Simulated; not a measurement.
**Sr2TaGaO6 (I4/m): spin-orbit coupling beyond the local functionals**

How far does spin-orbit coupling move the gap of Sr2TaGaO6 (I4/m)?

Main program and level: unnamed code; density functionals with and without spin-orbit coupling, plane waves, PAW.

### 1. Starting point

The structure is tetragonal, space group I4/m (No. 87). Conventional cell: a = 5.575 Å, b = 5.575 Å, c = 7.895 Å, α = 90.00°, β = 90.00°, γ = 90.00°. Sr has 12 O at 2.70 to 2.89 Å nearest. Nearest to Ta lie 6 O at 1.97 to 1.98 Å. Nearest to Ga lie 6 O at 1.97 to 1.98 Å. O has 1 Ga at 1.97 Å and 1 Ta at 1.97 Å and 4 Sr at 2.79 Å nearest. O has 1 Ga at 1.98 Å and 1 Ta at 1.98 Å and 4 Sr at 2.70 to 2.89 Å nearest. Farther neighbours and most contacts between anions are not listed.

The cell and positions come from the Crystallography Open Database and are kept as given unless a step says otherwise. Spin-orbit coupling is left out unless a step names it.

### 2. HSE06, 4×4×4 mesh

This step: DFT, HSE06, plane waves, PAW; PAW set soft_1.

File input.yaml:

```yaml
crystal:
  lattice:
    - [-2.787695, 2.787695, 3.94745]
    - [2.787695, -2.787695, 3.94745]
    - [2.787695, 2.787695, -3.94745]
  atoms:
    - { symbol: Sr, position: [0.75, 0.25, 0.5] }
    - { symbol: Sr, position: [0.25, 0.75, 0.5] }
    - { symbol: Ta, position: [0.5, 0.5, 0.0] }
    - { symbol: Ga, position: [0.0, 0.0, 0.0] }
    - { symbol: O, position: [0.2499, 0.2499, 0.0] }
    - { symbol: O, position: [0.7501, 0.7501, 0.0] }
    - { symbol: O, position: [0.2327, 0.2671, 0.4998] }
    - { symbol: O, position: [0.2671, 0.7673, 0.0344] }
    - { symbol: O, position: [0.7673, 0.7329, 0.5002] }
    - { symbol: O, position: [0.7329, 0.2327, 0.9656] }
kpoints:
  mp_grid: { grid: [4, 4, 4] }
  band_path:
    path:
      - [0.0, 0.0, 0.0]
      - [0.0, 0.0, 0.5]
      - [0.25, 0.25, 0.25]
      - [0.0, 0.5, 0.0]
      - [0.5, 0.5, -0.5]
      - [0.37468013, 0.62531987, -0.37468013]
      - [-0.37468013, 0.37468013, 0.37468013]
      - [-0.24936026, 0.24936026, 0.5]
    npoints: 1
hamiltonian:
  xc: hse06
  pseudopotentials: { kind: paw, paw: { folder: soft_1 } }
scf:
  occupations: { method: fixed }
  n_extra_bands: 7
output:
  eigenvalues: true
```

Run with:

```sh
$ dft run input.yaml --threads 24 --pin off --max-ram 82944MiB --backend cuda --events-out ev --progress --plain --runs-dir out --devices 1 --max-vram 78GiB
```

Numbers of over 12 decimals in the logs are rounded to 6 here.

What it wrote:

```text
scf.n_extra_bands = 7 over 41 filled bands (N_el = 82.0): the run solves 48 bands
GPUs: using 1 of 1 available (devices: 1).
Engine: dft, aarch64-unknown-linux-gnu
Pseudopotentials: kind: paw
Pseudopotential: Sr, paw, valence charge 10, recommended cutoff 420 eV (normal), soft_1/Sr.paw
Pseudopotential: Ta, paw, valence charge 13, recommended cutoff 420 eV (normal), soft_1/Ta.paw
Pseudopotential: Ga, paw, valence charge 13, recommended cutoff 420 eV (normal), soft_1/Ga.paw
Pseudopotential: O, paw, valence charge 6, recommended cutoff 420 eV (normal), soft_1/O.paw
Functional definition: HSE06
  parameter a = 0.25
  parameter omega = 0.11/bohr
  exchange = pbe_x - a*pbe_x_sr(omega) + a*exact_x_sr(omega)
  correlation = pbe_c
davidson cushion auto → on  (no smearing: the cushion is to keep the highest requested band from converging to the state above it; pin scf.eigensolver.cushion to override)
[...]
Crystal: 10 atoms, lattice volume = 122.706 Å³
Basis set: ecut = 420 eV, 2421 PW (Γ)
Bands: 48, of which v1, the nominal top of the filled ones, is band 41 counted from 1 (40 counted from 0)
Symmetry: 8 space group operations
Space group: I4/m (ITA 87), of the structure as read, at distance tolerance 5.0e-5 Å
k-points: 14 of 64
Non-local potential: Sr, projectors of the file, l = 0: 3, l = 1: 2, l = 2: 2
Non-local potential: Ta, projectors of the file, l = 0: 3, l = 1: 2, l = 2: 2, l = 3: 1
Non-local potential: Ga, projectors of the file, l = 0: 2, l = 1: 2, l = 2: 3, l = 3: 1
Non-local potential: O, projectors of the file, l = 0: 2, l = 1: 2, l = 2: 1
PAW form: soft (Blöchl's): semilocal exchange-correlation on the pseudo side does not see the compensation charge
PAW frozen core: Sr, regenerated for the run's functional, and the local potential with it (the file was generated under x = pbe(κ = 0.804, μ = 0.219515), c = pbe(β = 0.066725))
PAW frozen core: Ta, regenerated for the run's functional, and the local potential with it (the file was generated under x = pbe(κ = 0.804, μ = 0.219515), c = pbe(β = 0.066725))
PAW frozen core: Ga, regenerated for the run's functional, and the local potential with it (the file was generated under x = pbe(κ = 0.804, μ = 0.219515), c = pbe(β = 0.066725))
PAW frozen core: O, regenerated for the run's functional, and the local potential with it (the file was generated under x = pbe(κ = 0.804, μ = 0.219515), c = pbe(β = 0.066725))
PAW one-centre angular grid: Sr, 110 points (default); XC on 64 Gauss nodes
PAW one-centre angular grid: Ta, 590 points (default); XC on 64 Gauss nodes
PAW one-centre angular grid: Ga, 590 points (default); XC on 64 Gauss nodes
[...]
hybrid outer 1: dexx = +4.197e-2 eV, tail = 1.24e-4 eV
[...]
Exchange kernel: α = 0.2500, screened, ω = 0.2079 Å⁻¹, Wigner–Seitz truncation, v(0) = 1046.1215 eV·Å³, q-mesh 4×4×4, nearest image of the exchange supercell L = 22.30 Å, pair-density grid 24×24×24, without the augmentation charges, whose exchange is taken in its separable form by FFT convolution over the k-point mesh (sized by the pseudopotential files, 32×32×30 at the most), smooth part of the exact exchange by density-matrix convolution in up to 4.24 GiB of GPU memory as planned if the GPU has room (build and FFT work areas not counted)
Frozen-core exchange: fock
SCF iter   1: F=—  HF=-24227.406682 eV  |F-HF|=—  |Δ(HF+E_count)|=         —  Δρ=5.70e-5  dr2=2.61e-6  ethr=7.54e-7  ⟨swp⟩=4.7  Hψ=1678  notcnv=0
[...]
SCF iter   2: F=—  HF=-24227.406685 eV  |F-HF|=—  |Δ(HF+E_count)|=   3.36e-6  Δρ=2.62e-5  dr2=4.52e-7  ethr=2.78e-9  ⟨swp⟩=5.3  Hψ=2510  notcnv=0
iter 3 solved again at ethr=4.58e-11 eV; its pass at ethr=4.92e-10 eV (dr2=3.76e-8 eV) is discarded
SCF iter   3: F=-24227.406685 eV  HF=-24227.406685 eV  |F-HF|=4.00e-10  |Δ(HF+E_count)|=   1.00e-7  Δρ=1.09e-5  dr2=4.85e-8  ethr=4.58e-11  ⟨swp⟩=2.6  Hψ=3161  notcnv=0
SCF 3 converged in 3 iterations: F = -24227.406685 eV  dr2 = 4.85e-8
hybrid outer 2: dexx = +2.447e-6 eV, tail = 1.93e-7 eV, Δε = 2.23e-3 eV (about 9.91e-5 eV left of the loop's levels)
[...]
NSCF: frozen V_eff on 8 k-points
hybrid SCF converged: 2 outer / 11 inner (+6 warm-up), last move |dexx| = 2.45e-6 eV, tail = 1.93e-7 eV
Stability not checked: this state was not tested for a lower state beside it, because the functional holds exact exchange (a hybrid, or Hartree-Fock), whose exchange loop this test does not read (fock_operator; see scf.lower_state_search)
Free energy (F): -24227.406684 eV
Frozen-core exchange: fock
Harris-Foulkes:  -24227.406684 eV  (|F-HF|=4.00e-10)
Internal energy: -24227.406684 eV  (E = F + TS)
E sigma→0 (E₀):  -24227.406684 eV
Fermi energy:    8.908867 eV
--- Per-component energies (eV) ---
  E_band       = -400.590887
  E_kinetic    = 1989.075560
  E_local      = -5118.404822  (includes V_loc(G=0)·N_el)
  E_nonlocal   = 680.335225
  E_hartree    = 2126.882996
  E_xc         = -931.532576
  E_vxc        = -917.249115  (∫ρ·V_xc dr)
  E_exx        = -249.174258  (= α·E_x^exact, valence–valence)
  E_paw        = -16660.226536  (= ΣΔE_a)
  E_vpaw       = -789.768058  (= ΣTr[D̂ρ^β])
  E_aug_tail   = 0.004570  (compensation charges beyond the density's cutoff)
  E_ewald      = -6060.221522
  E_core_change = -4.145322  (= ΣΔE_core)
  E_smearing   = -0.000000  (= −TS)
  E_closure    = -0.000000  (closes the sum)
  Σ components = -24227.406684   (vs F -24227.406684, Δ=0.00e0)
--- Band table (eV; the first three rows and the last of 14) ---
  k-point 0: bands = [... 37 lower, 8.3235, 8.8279, 8.9089, 8.9089, 14.5539, 14.5539, 14.5852, 15.8697, ... 3 higher]
  k-point 1: bands = [... 37 lower, 7.9961, 8.3330, 8.3455, 8.8800, 14.6508, 15.1737, 15.1902, 16.7745, ... 3 higher]
  k-point 2: bands = [... 37 lower, 7.3738, 7.9192, 7.9243, 8.8461, 14.7659, 15.4943, 15.8315, 16.2750, ... 3 higher]
  k-point 13: bands = [... 37 lower, 7.2880, 7.9585, 7.9585, 8.8188, 14.7804, 15.8407, 15.8407, 15.9664, ... 3 higher]
```

It took 7.2 s on 1 × NVIDIA GB200 (shared by 2 runs) with 24 threads of Arm Neoverse V2, shared host; peak memory 1.5 GiB.

The column dr2 measures how far the density is from self-consistency, as an energy; F and HF (Harris–Foulkes) agree once it is small.

Numbers from this step:

```
gap                     : 5.645 eV
valence top at          : Γ
conduction bottom at    : Γ
least direct gap        : 5.645 eV
exact-exchange fraction : 0.25
```

The gap is direct, at Γ.

### 3. HSE06+SOC, 4×4×4 mesh

Spin-orbit coupling can split or shift the edges; a non-collinear run measures by how much.

This step: DFT, HSE06 with spin-orbit coupling, plane waves, PAW; PAW set soft_1.

Changes to input.yaml since step 2:

```diff
@@ -31,6 +31,9 @@
   xc: hse06
-  pseudopotentials: { kind: paw, paw: { folder: soft_1 } }
+  pseudopotentials: { kind: paw_fr, paw: { folder: soft_1 } }
 scf:
   occupations: { method: fixed }
-  n_extra_bands: 7
+  n_extra_bands: 14
+magnetization:
+  noncollinear: true
+  spin_orbit: true
 output:
```

What it wrote:

```text
[...]
GPUs: using 1 of 1 available (devices: 1).
[...]
non-collinear run that drives no moment, with spin-orbit: no starting moment large enough to seed its density (crystal.atoms[].spin), no starting occupations that ask for one, no magnetisation constraint and no magnetic field, so the semilocal B_xc is pinned to zero
[...]
Crystal: 10 atoms, lattice volume = 122.706 Å³
Basis set: ecut = 420 eV, 2421 PW (Γ)
Bands: 96, of which v1, the nominal top of the filled ones, is band 82 counted from 1 (81 counted from 0)
Symmetry: 8 space group operations + 8 with time reversal
[...]
k-points: 14 of 64
Projection manifold: j_resolved (fully-relativistic pseudo-atomic orbitals)
[...]
SCF iter   1: F=—  HF=-24246.561450 eV  |F-HF|=—  |Δ(HF+E_count)|=         —  Δρ=6.62e-2  dr2=3.78e0  dr2_m=0.00e0 (ungated)  ethr=1.00e-1  |M|=0.00e0 ∫|m|=0.00e0 μB  |m|>n=0.0e0 m-floor=0.0e0 τ_xc=0.0e0  β_m=0.30  ⟨swp⟩=6.7  Hψ=5248  notcnv=0
[...]
hybrid outer 1: dexx = +4.169e-2 eV, tail = 1.31e-4 eV
[...]
SCF 3 converged in 4 iterations: F = -24230.063750 eV  dr2 = 2.20e-8
[...]
site 8: m = (+0.0000, +0.0000, +0.0000) μB, |m| = 0.0000 μB  (R = 0.81 Å)
  site 9: m = (+0.0000, +0.0000, +0.0000) μB, |m| = 0.0000 μB  (R = 0.81 Å)
Free energy (F): -24230.063750 eV
Frozen-core exchange: fock
[...]
Internal energy: -24230.063750 eV  (E = F + TS)
E sigma→0 (E₀):  -24230.063750 eV
Fermi energy:    8.908943 eV
[...]
--- Band table (eV; the first three rows and the last of 14) ---
[...]
```

Wall time 22 s (1 × NVIDIA GB200 (shared by 2 runs) with 24 threads); peak memory 3 GiB; 3.8 min of CPU time.

This step gave:

- gap: 5.547 eV
- valence top at: Γ
- conduction bottom at: Γ
- least direct gap: 5.547 eV
- exact-exchange fraction: 0.25

The gap stands −0.10 eV against HSE06.

### 4. Together

Times are wall times on 1 × NVIDIA GB200 (shared by 2 runs) with 24 threads of Arm Neoverse V2, shared host, good to a factor of about two.

| level | gap (eV) | with coupling (eV) | change (eV) | time | with coupling |
| --- | --- | --- | --- | --- | --- |
| HSE06 | 5.65 | 5.55 | −0.10 | 7.2 s | 22 s |

### 5. Outcome

```yaml
hse06: 5.65 eV
hse06_soc: 5.55 eV
```

What this shows: Spin-orbit coupling changes the gap by −0.10 eV and the least direct gap by −0.10 eV.

[Paths, hosts, dates, memory and timing lines, banners, echoed tables and standing remarks are left out of the program output.]

[Logs are printed without paths, hosts, clocks, repeated set-up lines and the standing remarks that a program may print on its own settings, such as how far it seeks lower states.]

[Runs of the session that timed out or met a known fault of the program may be left out.]

[Cells called generated may have been cut or substituted from an entry of the Crystallography Open Database or the Materials Project.]

[Hosts, paths, dates, database ids (printed as entryN), source tags and the programs' standing remarks are cut or masked in the printed files.]
